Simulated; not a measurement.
Records of electronic-structure calculations.

```xyz
3
Lattice="4.160 0.000 0.000 -2.080 3.603 0.000 0.000 0.000 18.410" Properties=species:S:1:pos:R:3 subject="Bands by layer and vacuum level of monolayer T-MnI2" method="DFT, PBEsol, plane-wave PAW, default files, scalar-relativistic" program="unnamed code" settings_of_one_run="cutoff 420 eV, 6×6×1 k-mesh, Fermi-Dirac occupations, smearing width 0.02 eV, collinear spin, photon energies (21.2, 100, 1486.7, 5414.7, 9251.7) eV, gaussian fwhm 0.3 eV, lorentzian fwhm at zero 0.05 eV, lorentzian slope 0.03 eV per eV, sample temperature 20 K, light unpolarised, analyser angle 45 deg from the beam (unpolarised) or the polarisation (linear), emission gaussian fwhm 0.5 eV, emission angle 45 deg from the normal, DOS method Gaussian, spectral half width 0.05 eV, supercell matrix ([1, 0, 0], [0, 1, 0], [0, 0, 1]), primitive lattice ([4.16, 0.0, 0.0], [-2.08, 3.602666, 0.0], [0.0, 0.0, 18.41]) Å, paw, starting moments 0 4 0 μB" cost="4 runs, 30 s in all on 4 threads of Intel Xeon 6975P-C (Granite Rapids), shared host (the runs of this entry)" notes="The run is spin-polarised, with a total moment of 5.00 μB a cell (absolute 5.00). The program’s warnings: gradients without spin orbit, stability check not made and xc potential rough in thin density. Spin–orbit coupling is left out, which matters for the heavy atoms here. The affinity uses the Kohn–Sham gap, which is too small, so the true affinity is lower and the true ionisation potential usually higher." ionisation_potential="5.46 eV" electron_affinity_kohn_sham="4.38 eV"
I     0.000    2.402   10.794
Mn    0.000    0.000    9.205
I     2.080    1.201    7.616
```

[Logs are printed without paths, hosts, clocks, repeated set-up lines and the standing remarks that a program may print on its own settings, such as how far it seeks lower states.]

[Hosts, paths, dates, database ids (printed as entryN), source tags and the programs' standing remarks are cut or masked in the printed files.]

[Maps of the electrostatic potential energy from the program leave out the sawtooth potential of an applied field or a dipole correction, so their vacuum need not be flat; work functions include it.]
